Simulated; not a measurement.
**HfS2 (P-3m1): zone-centre modes under pressure**

Wanted: Grüneisen parameters and pressure coefficients of the modes of HfS2 (P-3m1).

Method: DFT PBE+D3(BJ), scalar-relativistic, plane waves, PAW; PAW set soft_1.

## 1. Starting point

It takes space group P-3m1 (No. 164, trigonal). The conventional cell has a = 3.640 Å, b = 3.640 Å, c = 6.056 Å, α = 90.00°, β = 90.00°, γ = 120.00°. S has 3 Hf at 2.54 Å nearest. Nearest to Hf lie 6 S at 2.54 Å. Farther neighbours and most contacts between anions are not listed.

As a file:

```cif
data_structure
_symmetry_space_group_name_H-M 'P-3m1'
_symmetry_Int_Tables_number 164
_cell_length_a 3.6397
_cell_length_b 3.6397
_cell_length_c 6.0556
_cell_angle_alpha 90.000
_cell_angle_beta 90.000
_cell_angle_gamma 120.000
_cell_volume 69.47
loop_
_atom_site_label
_atom_site_type_symbol
_atom_site_symmetry_multiplicity
_atom_site_Wyckoff_symbol
_atom_site_fract_x
_atom_site_fract_y
_atom_site_fract_z
_atom_site_occupancy
S1 S 2 d 0.66667 0.33333 0.76395 1
Hf1 Hf 1 a 0.00000 0.00000 0.00000 1
```

## 2. Bringing the structure to rest

Harmonic phonons are second derivatives at a point where the forces vanish, and they are wanted at zero stress, so atoms and cell are relaxed first.

File input.yaml:

```yaml
crystal:
  lattice:
    - [3.63966418, 0.0, 0.0]
    - [-1.81983209, 3.1520416411, 0.0]
    - [0.0, 0.0, 6.05556247]
  atoms:
    - { symbol: S, position: [0.66666667, 0.33333333, 0.76395205] }
    - { symbol: S, position: [0.33333333, 0.66666667, 0.23604795] }
    - { symbol: Hf, position: [0.0, 0.0, 0.0] }
kpoints:
  mp_grid: { grid: [9, 9, 6] }
hamiltonian:
  xc: pbe
  dispersion: d3bj
  pseudopotentials: { kind: paw, paw: { folder: soft_1 } }
scf:
  occupations: { method: gaussian, width: 0.02 }
output:
  forces: true
  stress: true
  eigenvalues: true
relax:
  adjacent_minimum: "off"
  f_tol: 0.005
  max_steps: 80
  cell: { stress_tol: 0.05 }
```

The run is started by

```sh
dft run input.yaml --threads 4 --pin off --max-ram 10240MiB --backend cpu --events-out ev --progress --plain --runs-dir out
```

Numbers of over 12 decimals in the logs are rounded to 6 here.

The log of the run:

```text
Engine: dft, aarch64-unknown-linux-gnu
Pseudopotentials: kind: paw
Pseudopotential: S, paw, valence charge 6, recommended cutoff 420 eV (normal), soft_1/S.paw
Pseudopotential: Hf, paw, valence charge 26, recommended cutoff 420 eV (normal), soft_1/Hf.paw
Functional definition: PBE
  parameter kappa = 0.804
  parameter beta = 0.066725
  exchange = pbe_x(kappa = kappa, mu = beta*pi^2/3)
  correlation = pbe_c(beta = beta)
Crystal: 3 atoms, lattice volume = 69.472 Å³
Basis set: ecut = 420 eV, 1317 PW (Γ), exchange–correlation on 50×50×90 points (8 copies of the dense FFT grid, shifted against one another)
Bands: 23, of which v1, the nominal top of the filled ones, is band 19 counted from 1 (18 counted from 0)
Symmetry: 12 space group operations
Space group: P-3m1 (ITA 164), of the structure as read, at distance tolerance 4.1e-5 Å
k-points: 62 of 486
Non-local potential: S, projectors of the file, l = 0: 2, l = 1: 2, l = 2: 1
Non-local potential: Hf, projectors of the file, l = 0: 3, l = 1: 2, l = 2: 2, l = 3: 3
PAW form: soft (Blöchl's): semilocal exchange-correlation on the pseudo side does not see the compensation charge
PAW one-centre angular grid: S, 110 points (default); XC on 64 Gauss nodes
PAW one-centre angular grid: Hf, 590 points (default); XC on 64 Gauss nodes
Initial density: superposition of atomic densities (chi_scale 0.1, normalization cell, long waves kept (reshape's long-wave potential 0.09 eV rms))
Initial wavefunctions: pseudopotential atomic-orbital guess
Functional: x = pbe(κ = 0.804, μ = 0.219515), c = pbe(β = 0.066725)
SCF iter   1: F=—  HF=-17533.436944 eV  |F-HF|=—  |Δ(HF+E_count)|=         —  Δρ=5.77e-2  dr2=6.59e0  ethr=3.10e-3  ⟨swp⟩=6.3  Hψ=6768  notcnv=0
preconditioner: auto → Resta (q_TF=auto, 2.467 Å⁻¹)  ε∞=4.9  [insulator: Δε(μ)=0.683 eV  Ē_g=12.367 eV  σ=0.020 eV  W_gap=1.00  n_scr=22 (ndim 8)  ℏωp=24.4 eV  f_vac=0.057  D(μ)=0.00/eV (n_scr^D=0)  ε∞_Penn≈4.9]
SCF iter   2: F=—  HF=-17532.162366 eV  |F-HF|=—  |Δ(HF+E_count)|=    1.27e0  Δρ=2.33e-2  dr2=6.24e-1  ethr=3.10e-3  ⟨swp⟩=3.2  Hψ=3437  notcnv=0
SCF iter   3: F=—  HF=-17531.998889 eV  |F-HF|=—  |Δ(HF+E_count)|=   1.63e-1  Δρ=1.14e-2  dr2=1.30e-1  ethr=1.64e-3  ⟨swp⟩=2.0  Hψ=2601  notcnv=0
SCF iter   4: F=—  HF=-17531.974366 eV  |F-HF|=—  |Δ(HF+E_count)|=   2.45e-2  Δρ=5.39e-3  dr2=2.11e-2  ethr=3.41e-4  ⟨swp⟩=2.7  Hψ=2904  notcnv=0
SCF iter   5: F=—  HF=-17531.976035 eV  |F-HF|=—  |Δ(HF+E_count)|=   1.67e-3  Δρ=1.81e-3  dr2=2.73e-3  ethr=5.56e-5  ⟨swp⟩=2.0  Hψ=2586  notcnv=0
SCF iter   6: F=—  HF=-17531.977729 eV  |F-HF|=—  |Δ(HF+E_count)|=   1.69e-3  Δρ=4.56e-4  dr2=1.97e-4  ethr=7.18e-6  ⟨swp⟩=2.0  Hψ=2603  notcnv=0
SCF iter   7: F=—  HF=-17531.978087 eV  |F-HF|=—  |Δ(HF+E_count)|=   3.58e-4  Δρ=1.19e-4  dr2=1.97e-5  ethr=5.18e-7  ⟨swp⟩=2.0  Hψ=2669  notcnv=0
SCF iter   8: F=—  HF=-17531.978123 eV  |F-HF|=—  |Δ(HF+E_count)|=   3.58e-5  Δρ=2.99e-5  dr2=6.97e-7  ethr=5.18e-8  ⟨swp⟩=2.1  Hψ=2367  notcnv=0
SCF iter   9: F=-17531.978125 eV  HF=-17531.978124 eV  |F-HF|=1.72e-7  |Δ(HF+E_count)|=   1.80e-6  Δρ=8.92e-6  dr2=7.57e-8  ethr=2.63e-10  ⟨swp⟩=8.5  Hψ=8146  notcnv=0
SCF 1 converged in 9 iterations: F = -17531.978125 eV  dr2 = 7.57e-8
  greatest PAW one-centre occupation: 0.999 electrons in one spin orbital (limit 2), on the Hf atom at site 2 (counted from 0), in its partial waves of l = 0
relax step   1: F+E_penalty+E_count = -17531.97812464 eV  Δ(F+E_penalty+E_count) = +0.000e0 eV  max|allowed force component| = 2.308e-1 eV/Å  Δτ_max = 0.0000 Å  P = -0.506 GPa  Ω = 69.472 Å³  (9 SCF iters, dr2 threshold 1.00e-7 eV, accepted)
Crystal: 3 atoms, lattice volume = 63.666 Å³
Basis set: ecut = 420 eV, 1237 PW (Γ), exchange–correlation on 50×50×90 points (8 copies of the dense FFT grid, shifted against one another)
Initial density: handed on by an earlier stage of this run
Initial wavefunctions: those handed on with the density
iter 1 solved again at ethr=5.22e-4 eV; its pass at ethr=3.10e-3 eV (dr2=1.98e-1 eV) is discarded
SCF iter   1: F=—  HF=-17532.015046 eV  |F-HF|=—  |Δ(HF+E_count)|=         —  Δρ=9.49e-3  dr2=2.04e-1  ethr=5.22e-4  ⟨swp⟩=1.1  Hψ=8814  notcnv=0
preconditioner: auto → Resta (q_TF=auto, 2.503 Å⁻¹)  ε∞=5.7  [insulator: Δε(μ)=0.576 eV  Ē_g=11.785 eV  σ=0.020 eV  W_gap=1.00  n_scr=22 (ndim 8)  ℏωp=25.5 eV  f_vac=0.026  D(μ)=0.00/eV (n_scr^D=0)  ε∞_Penn≈5.7]
SCF iter   2: F=—  HF=-17531.976030 eV  |F-HF|=—  |Δ(HF+E_count)|=   3.90e-2  Δρ=4.32e-3  dr2=2.34e-2  ethr=5.22e-4  ⟨swp⟩=2.7  Hψ=2080  notcnv=0
SCF iter   3: F=—  HF=-17531.970789 eV  |F-HF|=—  |Δ(HF+E_count)|=   5.24e-3  Δρ=1.75e-3  dr2=4.18e-3  ethr=6.17e-5  ⟨swp⟩=2.1  Hψ=2569  notcnv=0
SCF iter   4: F=—  HF=-17531.970129 eV  |F-HF|=—  |Δ(HF+E_count)|=   6.60e-4  Δρ=1.06e-3  dr2=8.77e-4  ethr=1.10e-5  ⟨swp⟩=2.0  Hψ=2829  notcnv=0
SCF iter   5: F=—  HF=-17531.969996 eV  |F-HF|=—  |Δ(HF+E_count)|=   1.33e-4  Δρ=4.17e-4  dr2=1.28e-4  ethr=2.31e-6  ⟨swp⟩=2.0  Hψ=2341  notcnv=0
SCF iter   6: F=—  HF=-17531.970098 eV  |F-HF|=—  |Δ(HF+E_count)|=   1.02e-4  Δρ=1.09e-4  dr2=7.27e-6  ethr=3.37e-7  ⟨swp⟩=2.0  Hψ=2194  notcnv=0
SCF iter   7: F=—  HF=-17531.970108 eV  |F-HF|=—  |Δ(HF+E_count)|=   1.08e-5  Δρ=1.84e-5  dr2=3.11e-7  ethr=1.91e-8  ⟨swp⟩=2.0  Hψ=2529  notcnv=0
SCF iter   8: F=-17531.970109 eV  HF=-17531.970109 eV  |F-HF|=4.32e-8  |Δ(HF+E_count)|=   5.69e-7  Δρ=5.88e-6  dr2=3.31e-8  ethr=7.89e-10  ⟨swp⟩=6.7  Hψ=7178  notcnv=0
SCF 2 converged in 8 iterations: F = -17531.970109 eV  dr2 = 3.31e-8
relax step   2: F+E_penalty+E_count = -17531.97010902 eV  Δ(F+E_penalty+E_count) = +8.016e-3 eV  max|allowed force component| = 4.973e-1 eV/Å  Δτ_max = 0.1477 Å  P = -0.525 GPa  Ω = 63.666 Å³  energy of the carried Pulay correction = +1.219e-3 eV  (8 SCF iters, dr2 threshold 3.00e-7 eV, rejected (line search))
Crystal: 3 atoms, lattice volume = 67.248 Å³
Basis set: ecut = 420 eV, 1303 PW (Γ), exchange–correlation on 50×50×90 points (8 copies of the dense FFT grid, shifted against one another)
iter 1 solved again at ethr=1.98e-4 eV; its pass at ethr=3.10e-3 eV (dr2=7.51e-2 eV) is discarded
SCF iter   1: F=—  HF=-17532.017685 eV  |F-HF|=—  |Δ(HF+E_count)|=         —  Δρ=5.83e-3  dr2=7.95e-2  ethr=1.98e-4  ⟨swp⟩=1.6  Hψ=8899  notcnv=0
preconditioner: auto → Resta (q_TF=auto, 2.481 Å⁻¹)  ε∞=5.5  [insulator: Δε(μ)=1.135 eV  Ē_g=11.723 eV  σ=0.020 eV  W_gap=1.00  n_scr=22 (ndim 8)  ℏωp=24.8 eV  f_vac=0.090  D(μ)=0.00/eV (n_scr^D=0)  ε∞_Penn≈5.5]
SCF iter   2: F=—  HF=-17532.001788 eV  |F-HF|=—  |Δ(HF+E_count)|=   1.59e-2  Δρ=2.82e-3  dr2=1.19e-2  ethr=1.98e-4  ⟨swp⟩=2.5  Hψ=2048  notcnv=0
[...]
SCF iter   8: F=—  HF=-17531.999018 eV  |F-HF|=—  |Δ(HF+E_count)|=   3.24e-7  Δρ=3.83e-6  dr2=1.53e-8  ethr=3.68e-10  ⟨swp⟩=2.3  Hψ=2553  notcnv=0
SCF iter   9: F=—  HF=-17531.999018 eV  |F-HF|=—  |Δ(HF+E_count)|=   3.74e-8  Δρ=1.14e-6  dr2=1.42e-9  ethr=4.02e-11  ⟨swp⟩=2.0  Hψ=2502  notcnv=0
SCF iter  10: F=—  HF=-17531.999018 eV  |F-HF|=—  |Δ(HF+E_count)|=   3.82e-9  Δρ=3.05e-7  dr2=9.34e-11  ethr=3.73e-12  ⟨swp⟩=2.4  Hψ=2480  notcnv=0
SCF iter  11: F=-17531.999018 eV  HF=-17531.999018 eV  |F-HF|=7.28e-12  |Δ(HF+E_count)|=  2.11e-10  Δρ=5.62e-8  dr2=3.42e-12  ethr=1.00e-12  ⟨swp⟩=7.5  Hψ=7803  notcnv=0
the search or the solves at the SCF's close seem to have found levels that the self-consistency loop had missed (the run counts 1). By its estimate they hold under 1e-12 electrons; where the run keeps them, the occupations were computed again with them
SCF 3 converged in 11 iterations: F = -17531.999018 eV  dr2 = 3.42e-12
relax step   3: F+E_penalty+E_count = -17531.99901768 eV  Δ(F+E_penalty+E_count) = -2.089e-2 eV  max|allowed force component| = 3.848e-2 eV/Å  Δτ_max = 0.0520 Å  P = -0.484 GPa  Ω = 67.248 Å³  energy of the carried Pulay correction = +4.548e-4 eV  (11 SCF iters, accepted)
[...]
relax step   4: F+E_penalty+E_count = -17532.00677738 eV  Δ(F+E_penalty+E_count) = -7.760e-3 eV  max|allowed force component| = 2.301e-2 eV/Å  Δτ_max = 0.0441 Å  P = -0.040 GPa  Ω = 65.146 Å³  energy of the carried Pulay correction = +8.986e-4 eV  (7 SCF iters, dr2 threshold 3.00e-7 eV, accepted)
[...]
relax step   5: F+E_penalty+E_count = -17532.00715063 eV  Δ(F+E_penalty+E_count) = -3.733e-4 eV  max|allowed force component| = 4.462e-3 eV/Å  Δτ_max = 0.0017 Å  P = -0.080 GPa  Ω = 65.076 Å³  energy of the carried Pulay correction = +9.135e-4 eV  (5 SCF iters, dr2 threshold 2.98e-7 eV, accepted)
[...]
relax step   6: F+E_penalty+E_count = -17532.00714510 eV  Δ(F+E_penalty+E_count) = +5.530e-6 eV  max|allowed force component| = 2.363e-2 eV/Å  Δτ_max = 0.0001 Å  P = +0.159 GPa  Ω = 64.927 Å³  energy of the carried Pulay correction = +9.456e-4 eV  (6 SCF iters, dr2 threshold 1.94e-8 eV, rejected (line search))
[...]
relax step   7: F+E_penalty+E_count = -17532.00718245 eV  Δ(F+E_penalty+E_count) = -3.182e-5 eV  max|allowed force component| = 4.888e-4 eV/Å  Δτ_max = 0.0007 Å  P = -0.010 GPa  Ω = 65.006 Å³  energy of the carried Pulay correction = +9.285e-4 eV  (8 SCF iters, accepted)
Basis set: ecut = 420 eV, 1243 PW (Γ), exchange–correlation on 50×50×80 points (8 copies of the dense FFT grid, shifted against one another)
Initial wavefunctions: pseudopotential atomic-orbital guess (no wavefunctions were taken with the density)
iter 1 solved again at ethr=1.01e-6 eV; its pass at ethr=3.10e-3 eV (dr2=3.83e-4 eV) is discarded
SCF iter   1: F=—  HF=-17532.006423 eV  |F-HF|=—  |Δ(HF+E_count)|=         —  Δρ=5.43e-5  dr2=2.89e-7  ethr=1.01e-6  ⟨swp⟩=3.5  Hψ=10894  notcnv=0
eigensolver tolerance schedule: the retry pair's looser diagonalisation over-reported the residual by 1322.27 of it (diagonalisation noise at 0.75 of the residual, at the tolerance the schedule requests for it); recorded, not acted on — ethr = c·dr2/N_el stays at c = 1.0e-1
preconditioner: auto → Resta (q_TF=auto, 2.495 Å⁻¹)  ε∞=5.6  [insulator: Δε(μ)=0.887 eV  Ē_g=11.758 eV  σ=0.020 eV  W_gap=1.00  n_scr=22 (ndim 8)  ℏωp=25.2 eV  f_vac=0.046  D(μ)=0.00/eV (n_scr^D=0)  ε∞_Penn≈5.6]
SCF iter   2: F=—  HF=-17532.006475 eV  |F-HF|=—  |Δ(HF+E_count)|=   5.12e-5  Δρ=4.37e-5  dr2=6.58e-7  ethr=7.61e-10  ⟨swp⟩=3.2  Hψ=3617  notcnv=0
SCF iter   3: F=—  HF=-17532.006475 eV  |F-HF|=—  |Δ(HF+E_count)|=   1.78e-8  Δρ=2.12e-5  dr2=9.07e-8  ethr=7.61e-10  ⟨swp⟩=2.0  Hψ=2557  notcnv=0
SCF iter   4: F=—  HF=-17532.006475 eV  |F-HF|=—  |Δ(HF+E_count)|=   8.77e-8  Δρ=6.42e-6  dr2=1.22e-8  ethr=2.39e-10  ⟨swp⟩=2.0  Hψ=2268  notcnv=0
SCF iter   5: F=—  HF=-17532.006475 eV  |F-HF|=—  |Δ(HF+E_count)|=   8.79e-9  Δρ=1.22e-6  dr2=3.14e-10  ethr=3.20e-11  ⟨swp⟩=2.0  Hψ=2478  notcnv=0
SCF iter   6: F=—  HF=-17532.006475 eV  |F-HF|=—  |Δ(HF+E_count)|=  7.13e-10  Δρ=3.92e-7  dr2=6.32e-11  ethr=1.00e-12  ⟨swp⟩=2.2  Hψ=2620  notcnv=0
SCF iter   7: F=-17532.006475 eV  HF=-17532.006475 eV  |F-HF|=7.28e-12  |Δ(HF+E_count)|=  1.46e-11  Δρ=1.06e-7  dr2=6.86e-12  ethr=1.00e-12  ⟨swp⟩=7.0  Hψ=7471  notcnv=0
SCF 8 converged in 7 iterations: F = -17532.006475 eV  dr2 = 6.86e-12
relax step   8: F+E_penalty+E_count = -17532.00647466 eV  Δ(F+E_penalty+E_count) = +7.078e-4 eV  max|allowed force component| = 9.804e-4 eV/Å  Δτ_max = 0.0000 Å  P = -0.018 GPa  Ω = 65.006 Å³  stress off target by 2.17e-2 GPa  SCF on the basis re-selected at this cell (its energy is not comparable with the rows above)  (7 SCF iters)
basis re-selected at this cell: Δ(F+E_penalty+E_count) = +7.078e-4 eV, ΔP = -0.008 GPa vs the last step (what re-selecting the basis moved, of the pressure what is left beyond the Pulay correction that the steps carried, after the strain that the cell walked since its last selection, with what the two solves' SCF thresholds leave and, on support functions, any second-order correction that the steps lacked; it is no measure of the basis error at this ecutwfc). The dense FFT grid was sized anew with the basis: this SCF ran on 25×25×40 points, the steps before it on 25×25×45, so part of this shift can come from that change (see relax.cell in the input reference). [rest of the remark cut]
SCF converged after 7 iterations
Free energy (F): -17532.006475 eV
Harris-Foulkes:  -17532.006475 eV  (|F-HF|=7.28e-12)
Internal energy: -17532.006475 eV  (E = F + TS)
E sigma→0 (E₀):  -17532.006475 eV
Fermi energy:    9.491177 eV
--- Per-component energies (eV) ---
  E_band       = -214.016158
  E_kinetic    = 617.047717
  E_local      = -9293.446721  (includes V_loc(G=0)·N_el)
  E_nonlocal   = 130.110112
  E_hartree    = 4415.686831
  E_xc         = -444.268881
  E_vxc        = -420.077336  (∫ρ·V_xc dr)
  E_paw        = -8914.901037  (= ΣΔE_a)
  E_vpaw       = -79.023688  (= ΣTr[D̂ρ^β])
  E_aug_tail   = 0.000080  (compensation charges beyond the density's cutoff)
  E_ewald      = -4041.212960
  E_disp       = -1.021616  (pairwise vdW)
  E_smearing   = -0.000000  (= −TS)
  E_closure    = 0.000000  (closes the sum)
  Σ components = -17532.006475   (vs F -17532.006475, Δ=0.00e0)
--- Forces (eV/Å), atoms counted from 1 ---
  atom   1  S      0.00000000    -0.00000000    -0.00098043
  atom   2  S     -0.00000000     0.00000000     0.00098043
  atom   3  Hf     0.00000000     0.00000000     0.00000000
  max |Σ_I F_I| component: 9.25e-18 eV/Å
--- Stress (GPa, compression-positive) ---
       -0.015812       0.000000       0.000000
        0.000000      -0.015812      -0.000000
        0.000000      -0.000000      -0.021719
  P = ⅓ Tr σ = -0.0178 GPa (-0.178 kbar)
--- Band table (eV; the first three rows and the last of 62) ---
  k-point 0: bands = [... 15 lower, 6.1431, 8.8734, 8.8734, 9.0483, 10.9012, 10.9012, 11.4545, 14.2106]
  k-point 1: bands = [... 15 lower, 6.1564, 8.5455, 8.8278, 8.8278, 10.8873, 10.8873, 11.5921, 14.3353]
  k-point 2: bands = [... 15 lower, 6.1839, 7.5685, 8.7386, 8.7386, 10.8591, 10.8591, 11.7255, 14.6052]
  k-point 61: bands = [... 15 lower, 5.1992, 6.5851, 7.0874, 7.0874, 11.7548, 12.2028, 12.2028, 15.2754]
--- Relaxed structure (7 steps of the walk, 5 accepted, 1 SCFs on fresh bases) ---
  F+E_penalty+E_count = -17532.00647466 eV   max|allowed force component| = 9.804e-4 eV/Å   (the final SCF, on the basis selected at the relaxed cell)
  cell:  # Å, volume = 65.0064 Å³
    - [3.606457, 0, -1.5109178163226903e-17]
    - [-1.803228, 3.123283, 7.554589081613451e-18]
    - [-2.5138190699267334e-17, 0, 5.771175]
  atoms:
    - { symbol: S, position: [0.666667, 0.333333, 0.747681] }
    - { symbol: S, position: [0.333333, 0.666667, 0.252319] }
    - { symbol: Hf, position: [0, 0, 0] }
```

The job ended after 15 s (4 threads of Arm Neoverse V1, shared host; peak memory 0.43 GiB).

Step by step:

```csv
step,energy less that of the first step (eV),largest force component (eV/Å),pressure (GPa),volume (Å³)
1,0.0000,0.2308,-0.51,69.47
2,0.0080,0.4973,-0.52,63.67
3,-0.0209,0.0385,-0.48,67.25
4,-0.0287,0.0230,-0.04,65.15
5,-0.0290,0.0045,-0.08,65.08
6,-0.0290,0.0236,0.16,64.93
7,-0.0291,0.0005,-0.01,65.01
8*,-0.0283,0.0010,-0.02,65.01
```

Relaxation steps marked * repeat the geometry before them on a plane-wave basis chosen anew for their cell, so energy and pressure can jump there. Relaxation steps 2, 6 were tried and not accepted.

The run keeps the 12 symmetry operations that it works with, so distortions that break them were not tested.

```csv
"conventional cell, symmetrised",before,after,change
a (Å),3.640,3.606,-0.9 %
b (Å),3.640,3.606,-0.9 %
c (Å),6.056,5.771,-4.7 %
volume (Å³/atom),23.16,21.67,-6.4 %
```

The atoms that moved most (Å, as changes of fractional coordinates times the final cell):

```csv
atom,dx,dy,dz,length
S1,0.000,0.000,-0.094,0.094
S2,0.000,0.000,0.094,0.094
```

Final coordinates:

```xyz
3
Lattice="3.6065 0.0000 0.0000 -1.8032 3.1233 0.0000 0.0000 0.0000 5.7712" Properties=species:S:1:pos:R:3 pbc="T T T"
S     1.8032    1.0411    4.3150
S     0.0000    2.0822    1.4562
Hf    0.0000    0.0000    0.0000
```

This step gave:

* pressure: -0.01778 GPa
* gap on the k-mesh: 0.8865 eV
* volume per atom: 21.67 Å³

In this step the volume went from 23.16 to 21.67 Å³/atom.

## 3. Tight relaxation

Phonons need small forces and stress, so the relaxation is finished with tight tolerances on 9×9×6 k points.

input.yaml, the sections that differ from step 2:

```yaml
crystal:
  lattice:
    - [3.6064567005, 0.0, 0.0]
    - [-1.8032283502, 3.1232831203, 0.0]
    - [0.0, 0.0, 5.7711750248]
  atoms:
    - { symbol: S, position: [0.6666666667, 0.3333333333, 0.7476813272] }
    - { symbol: S, position: [0.3333333333, 0.6666666667, 0.2523186728] }
    - { symbol: Hf, position: [0.0, 0.0, 0.0] }
scf:
  occupations: { method: fixed }
relax:
  adjacent_minimum: "off"
  f_tol: 0.001
  max_steps: 60
  cell: { stress_tol: 0.01 }
# kpoints, hamiltonian, output: as in step 2
```

The log of the run:

```text
[...]
Crystal: 3 atoms, lattice volume = 65.006 Å³
Basis set: ecut = 420 eV, 1243 PW (Γ), exchange–correlation on 50×50×80 points (8 copies of the dense FFT grid, shifted against one another)
Bands: 23, of which v1, the nominal top of the filled ones, is band 19 counted from 1 (18 counted from 0)
Symmetry: 12 space group operations
[...]
k-points: 62 of 486
[...]
--- Relaxed structure (3 steps of the walk, 3 accepted, 1 SCFs on fresh bases) ---
[...]
cell:  # Å, volume = 64.9549 Å³
    - [3.606043, -2.886413297295825e-11, 0]
    - [-1.803021, 3.122924, 0]
    - [0, 0, 5.767927]
  atoms:
    - { symbol: S, position: [0.666667, 0.333333, 0.747524] }
    - { symbol: S, position: [0.333333, 0.666667, 0.252476] }
    - { symbol: Hf, position: [0, 0, 0.0] }
[key lines of the parts left out:]
SCF converged after 9 iterations
Free energy (F): -17532.006476 eV
Fermi energy:    9.063648 eV
P = ⅓ Tr σ = 0.0056 GPa (0.056 kbar)
```

Elapsed: 6.6 s, on 4 threads; peak memory 0.41 GiB.

Little changed from the start: no atom moved by 0.005 Å and no cell edge by 0.1 %.

This step gave:

| Item | Value |
| --- | --- |
| pressure | 0.005561 GPa |
| gap on the k-mesh | 0.8824 eV |
| volume per atom | 21.65 Å³ |

The largest force component left is 0.69 meV/Å and the pressure is 0.006 GPa, within the tolerances set. The cell now holds 21.65 Å³/atom.

[end of part 1 of 3]

[Logs are printed without paths, hosts, clocks, repeated set-up lines and the standing remarks that a program may print on its own settings, such as how far it seeks lower states.]

[Hosts, paths, dates, database ids (printed as entryN), source tags and the programs' standing remarks are cut or masked in the printed files.]
